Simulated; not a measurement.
## CuAgO2: which magnetic order is lowest

Does CuAgO2 prefer parallel or opposed moments?

Calculated with an electronic-structure code; LDA with U = 6 eV on Cu d; plane-wave spin-polarised DFT, collinear, default PAW files, self-consistent single point.

### Step 1. Set-up

Symmetry: R-3m, No. 166, trigonal system. The conventional cell has a = 3.039 Å, b = 3.039 Å, c = 18.590 Å, α = 90.00°, β = 90.00°, γ = 120.00°. Nearest to Cu lie 6 O at 2.04 Å. Nearest to Ag lie 2 O at 2.07 Å. O has 3 Cu at 2.04 Å and 1 Ag at 2.07 Å nearest. Farther neighbours and most contacts between anions are not listed.

### Step 2. Order 1, typed as ferro +

The density is converged from the given moments; the state reached depends on that start.

All moments start parallel, the simplest order.

Contents of input.yaml:

```yaml
crystal:
  lattice:
    - [1.5195505, 0.8773128902, 6.1966666667]
    - [-1.5195505, 0.8773128902, 6.1966666667]
    - [0.0, -1.7546257804, 6.1966666667]
  atoms:
    - { symbol: Cu, position: [0.5, 0.5, 0.5], spin: 1.0 }
    - { symbol: Ag, position: [0.0, 0.0, 0.0] }
    - { symbol: O, position: [0.1112, 0.1112, 0.1112] }
    - { symbol: O, position: [0.8888, 0.8888, 0.8888] }
magnetization:
  spin_polarized: true
kpoints:
  mp_grid: { grid: [12, 12, 12] }
hamiltonian:
  xc: lda
  hubbard: { sites: [{ species: Cu, l: d, u_eff: 6.0 }] }
scf:
  occupations: { method: fermi_dirac, width: 0.05 }
checkpoint:
  write: ground.run
  compress: false
  write_wavefunctions: false
  write_every: 100000
```

Started as:

```console
$ dft run input.yaml --threads 2 --pin off --max-ram 5120MiB --backend cpu --events-out ev --progress --plain --runs-dir out
```

Planned after this: order 2, typed as antiferro q=(0,1/2,1/2) +−; run 3 (antiferro q=(0,0,1/2) +−); start 4: antiferro q=(1/2,1/2,1/2) +−; energies of the orders; do the couplings give these energies?. Settings of the main run: cutoff 420 eV, 12×12×12 k-mesh, Fermi-Dirac occupations, smearing width 0.05 eV, start orbitals atoms.

In doubt: couplings from runs with rigid moments are approximate, which bears on exchange couplings and what follows from them.

What does the calculation give for the largest site moment in that state and net moment a cell in that state?

The site moments add up to 1.67 μB, near the cell's 1.75 μB; the rest lies between the atoms. Symmetry leaves 3 kinds of site among the 4 atoms, and equivalent atoms carry values of equal size. Of the runs that finished, the ferromagnetic state from the start «ferro +» lies lowest, with moments up to 0.716 μB, 0.27 meV a magnetic atom below the next, an antiferromagnetic state.

- lowest state found: ferromagnetic (started as ferro +)
- largest site moment in that state: 0.716 μB
- net moment a cell in that state: 1.75 μB
- next state: antiferromagnetic, 0.272 meV a magnetic atom higher

The two lowest states lie so close that the mesh, the functional or spin–orbit coupling could swap them. A coupling run on the lowest state with moments reads a negative rotation (-49 meV a cell at q = (0.14, -0.50, -0.14) of its cell, a point of a coarse mesh), so another order, collinear or not, may lie lower; for orders in the ranking the self-consistent energies outweigh this reading. The couplings rank the orders otherwise than the self-consistent runs; why was not tested. The smearing matters: by the energies extrapolated to zero width, «antiferro q=(1/2,1/2,1/2) +−» would come first. These are free energies at a smearing of 0.05 eV; extrapolated to zero width the step to the next state is -1.12 meV a magnetic atom.

Measured cost of this study's runs, whether or not they are used above (LDA+U, spin-polarised, CuAgO2, cutoff 420 eV), all on 2 threads of Arm Neoverse V2, shared host:

| run | atoms | k-mesh | wall time |
| --- | --- | --- | --- |
| SCF | 4 | 12×12×12 | 25 s |
| SCF | 8 | 12×6×12 | 84 s |
| SCF | 8 | 12×12×6 | 91 s |
| SCF | 8 | 6×12×12 | 33 s |
| SCF, exchange couplings and bands, from a saved state | 4 | 12×12×12 | 3.1 min |

Each time is that of one step. Some steps read the files of earlier runs, which need not all be listed here.

[Logs and program files are shortened in this print: banners, set-up blocks, solver, clock and traceback lines can be left out without a mark of their own.]

[Logs are printed without paths, hosts, clocks, repeated set-up lines and the standing remarks that a program may print on its own settings, such as how far it seeks lower states.]

[Hosts, paths, dates, database ids (printed as entryN), source tags and the programs' standing remarks are cut or masked in the printed files.]

[Where a cell is said to come from a database of computed structures, the database is the Materials Project.]
